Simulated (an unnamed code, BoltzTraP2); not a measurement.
# NaCoO2: band edges, effective masses and transport, part 4 of 4

How do electrons and holes move in NaCoO2? Find the band edges, their curvature and the transport coefficients against doping.

unnamed code; DFT PBEsol, scalar-relativistic, plane waves, PAW.

So far, hole density-of-states mass at 300 K (m_e): step 10 (Boltzmann transport at constant relaxation time) 13.6.

### 11. The same bands in BoltzTraP2

BoltzTraP2 reads the same dense bands, as an independent check.

This step: DFT PBEsol, scalar-relativistic, plane waves, PAW; rigid bands, constant relaxation time (BoltzTraP2 26.3.1).

Started as:

```
$ btp2 -vv -n 2 interpolate -m 5 -e -0.1 -E 0.1 boltztrap.boltztrap
$ btp2 -vv -n 2 integrate interpolation.bt2 250:800:250
```

Numbers of over 12 decimals in the logs are rounded to 6 here.

The log of the run:

```text
[... loader messages cut ...]
INFO    │ successfully loaded a VASP calculation
INFO    │ Fermi energy: 0.417688
INFO    │ Number of independent second-order linear response tensors: 2
INFO    │ Nvalence (before BANDANA) = 38.0
INFO    │ BANDANA output
INFO    │ 14 0.235221 0.319226 True
INFO    │ 15 0.245496 0.319226 True
INFO    │ 16 0.358055 0.374438 True
INFO    │ 17 0.358055 0.393395 True
INFO    │ 18 0.387670 0.401029 True
INFO    │ 19 0.434367 0.478489 True
INFO    │ 20 0.451104 0.478489 True
INFO    │ Nvalence (after BANDANA chops off low and high lying bands) = 10.0
INFO    │ there are 330 irreducible k points in the input
INFO    │ 1650 irreducible k points have been requested
INFO    │ 12 unique rotations
INFO    │ 19800 total k points in the sphere
INFO    │ 1758 irreducible k points have been generated
INFO    │ the interpolation took 0.315 s
INFO    │ about to save the results to <dir>
INFO    │ saving the results took 0.0724 s
INFO    │ successfully loaded a BT2 calculation
INFO    │ Fermi energy: 0.417688
INFO    │ sucessfully loaded interpolation.bt2
INFO    │ rebuilding the bands took 0.384 s
INFO    │ computing the DOS took 0.189 s
INFO    │ smoothing the DOS took 0.000754 s
INFO    │ Temperatures: [250. 500. 750.]
INFO    │ Fermi level from DFT: 0.417688
INFO    │ Refined Fermi level: 0.417585
INFO    │ Intrinsic chemical potential for each T: [0.41758464 0.41758464 0.41758464]
INFO    │ Chemical potentials: [0.25723639 0.25763182 0.25802725 0.25842269 0.25881812 0.25921356
INFO    │  ...
INFO    │ computing the FD moments took 0.148 s
INFO    │ trace output file: interpolation.trace
INFO    │ conductivity/seebeck output file: interpolation.condtens
INFO    │ Hall coefficient output file: interpolation.halltens
INFO    │ JSON output file: interpolation.btj
```

Elapsed: 5.4 s, on 2 threads of Intel Xeon Platinum 8488C (Sapphire Rapids), shared host; peak memory 0.56 GiB; 5.9 s of CPU time.

Resolved: 1.6 or more steps of the interpolation mesh to the thermal or Fermi wavevector, and some 400 points in the thermal shell; interpolated between the rows of .condtens and .halltens to the stated doping; y agrees with x. Transport, by row:

```csv
T (K),"doping (cm^-3, + holes)",mu - E_VBM (eV),S x (uV/K),S z (uV/K),sigma/tau x (1/(Ω m s)),sigma/tau z (1/(Ω m s)),kappa_e/tau x (W/(m K s)),kappa_e/tau z (W/(m K s)),"R_H xyz, B along z (cm³/C)",resolved by the mesh
250,-1.00e21,0.9818,-87.8,-86.9,2.74e19,1.73e19,1.46e14,9.36e13,-0.00527,no
250,-3.00e20,0.9237,-159.5,-156,8.66e18,5.62e18,4.36e13,2.82e13,-0.018,no
250,-1.00e20,0.8894,-242.1,-238.5,2.96e18,1.95e18,1.41e13,9.06e12,-0.0543,no
250,-3.00e19,0.8596,-341.2,-338.4,8.98e17,5.92e17,4.17e12,2.65e12,-0.181,no
250,-1.00e19,0.8348,-434.6,-432.1,3.00e17,1.98e17,1.38e12,8.77e11,-0.544,no
250,-1.00e18,0.7847,-632.4,-630.1,3.01e16,1.98e16,1.37e11,8.71e10,-5.44,no
250,1.00e18,0.1489,773.5,773.7,5.80e15,9.43e15,2.15e10,3.22e10,2.76,yes
250,1.00e19,0.0992,575.2,575.4,5.79e16,9.43e16,2.17e11,3.23e11,0.276,yes
250,3.00e19,0.0754,480.6,480.7,1.74e17,2.83e17,6.51e11,9.70e11,0.0922,yes
250,1.00e20,0.0488,377.1,377.1,5.78e17,9.40e17,2.18e12,3.25e12,0.0278,yes
250,3.00e20,0.0232,283.2,282.8,1.72e18,2.81e18,6.64e12,9.85e12,0.00935,yes
250,1.00e21,-0.0096,182.3,180.5,5.58e18,9.15e18,2.33e13,3.40e13,0.00292,yes
500,-1.00e21,0.9608,-155.2,-151.2,2.50e19,1.57e19,2.42e14,1.46e14,-0.00517,no
500,-3.00e20,0.8874,-244.3,-240.1,7.93e18,5.04e18,7.33e13,4.49e13,-0.0176,yes
500,-1.00e20,0.8333,-334.2,-329.9,2.69e18,1.72e18,2.44e13,1.50e13,-0.0533,yes
500,-3.00e19,0.779,-436.2,-431.9,8.11e17,5.20e17,7.31e12,4.50e12,-0.178,yes
500,-1.00e19,0.731,-530.3,-526,2.71e17,1.74e17,2.43e12,1.50e12,-0.534,yes
500,-1.00e18,0.6315,-728,-723.2,2.71e16,1.74e16,2.53e11,1.67e11,-5.33,yes
500,1.00e18,0.3383,838.9,828.4,4.74e15,7.21e15,1.00e11,7.72e10,2.92,yes
500,1.00e19,0.2391,654,635.6,4.71e16,7.18e16,3.41e11,3.52e11,0.316,yes
500,3.00e19,0.1916,559.5,541,1.41e17,2.15e17,1.01e12,1.05e12,0.105,yes
500,1.00e20,0.1393,456,437.3,4.69e17,7.15e17,3.36e12,3.48e12,0.0316,yes
500,3.00e20,0.0906,362,342.8,1.40e18,2.12e18,1.01e13,1.04e13,0.0106,yes
500,1.00e21,0.0342,260.6,239.6,4.54e18,6.84e18,3.36e13,3.42e13,0.00322,yes
750,-1.00e21,0.925,-204,-194.9,2.23e19,1.37e19,2.93e14,1.55e14,-0.00499,yes
750,-3.00e20,0.8319,-299.3,-291,7.01e18,4.35e18,9.01e13,4.89e13,-0.0171,yes
750,-1.00e20,0.7563,-391.2,-383,2.37e18,1.48e18,3.05e13,1.68e13,-0.0517,yes
750,-3.00e19,0.6771,-492.6,-483.4,7.19e17,4.49e17,1.01e13,6.20e12,-0.172,yes
750,-1.00e19,0.6079,-575.6,-557.3,2.50e17,1.57e17,5.90e12,5.21e12,-0.492,yes
750,-1.00e18,0.5197,-569.3,-439.7,6.96e16,4.78e16,1.07e13,1.19e13,-1.61,no
750,1.00e18,0.487,-428.6,-198.3,4.83e16,3.72e16,1.48e13,1.50e13,-1.99,yes
750,1.00e19,0.3988,377.2,503.1,4.79e16,5.76e16,1.48e13,9.81e12,-0.301,yes
750,3.00e19,0.3301,562.2,554,1.13e17,1.50e17,7.09e12,4.34e12,0.0836,yes
750,1.00e20,0.2522,501.3,470,3.65e17,4.92e17,5.29e12,3.39e12,0.0362,yes
750,3.00e20,0.1804,411,377.2,1.08e18,1.46e18,1.08e13,7.13e12,0.0124,yes
750,1.00e21,0.0995,309.1,273.7,3.54e18,4.70e18,3.39e13,2.20e13,0.00378,yes
```

### 12. Outcome

```json
{
  "gap": "0.890 eV, indirect",
  "valence-band maximum": "k = (0, 0.19, 0.44)",
  "conduction-band minimum": "k = (0, 0.27, 0.33)",
  "electron masses (mₑ)": "0.626, 1.3, 1.37",
  "electron valleys": "6",
  "hole masses (mₑ)": "1.75, 4.48, 12.3",
  "hole valleys": "6",
  "Seebeck coefficient at 300 K, n-type 1e19 cm⁻³ (x, y, z)": "-460, -460, -458 µV/K",
  "Seebeck coefficient at 300 K, p-type 1e19 cm⁻³ (x, y, z)": "595, 595, 590 µV/K"
}
```

**Reading.** NaCoO2 has an indirect gap of 0.89 eV at this level, from k = (0, 0.19, 0.44) to k = (0, 0.27, 0.33), with conductivity masses of 0.97 mₑ (from the curvature) for electrons and 3.4 mₑ for holes. The conduction valley is anisotropic: its heaviest mass is 2.2 times its lightest. At 1e20 cm⁻³ and 300 K the power factor over τ is larger for electrons, by a factor of 1.7; equal relaxation times are assumed, which favours heavy bands. At low doping and high temperature, carriers excited across this gap cut the Seebeck coefficient and raise the Lorenz number. Between 1e17 and 1e18 cm⁻³ the Seebeck coefficient of holes falls by 198 µV/K, the (k/e) ln 10 = 198 µV/K a decade of a non-degenerate gas. At 300 K and 1e18 cm⁻³ the holes give a Lorenz number of 1.42e-8 V²/K², against 1.86e-8 for one parabolic band: bands that are flat along one direction or narrow against kT pull it down (1.49e-8 in two dimensions). Holes this heavy tend to trap themselves as small polarons, for which band transport fails. Semilocal functionals usually give gaps that are too small, and light masses that are too light along with them. The run has no spin, although the cell holds d or f elements that can carry moments. A valley off the symmetry points is so flat that its masses mean little at room temperature. Heavy hole masses rest on level differences of a few meV, which the changing plane-wave count disturbs at this cutoff; they can be off by a quarter.

[Launcher and loader lines and one remark on files are left out of these logs.]

[Logs are printed without paths, hosts, clocks, repeated set-up lines and the standing remarks that a program may print on its own settings, such as how far it seeks lower states.]

[Hosts, paths, dates, database ids (printed as entryN), source tags and the programs' standing remarks are cut or masked in the printed files.]
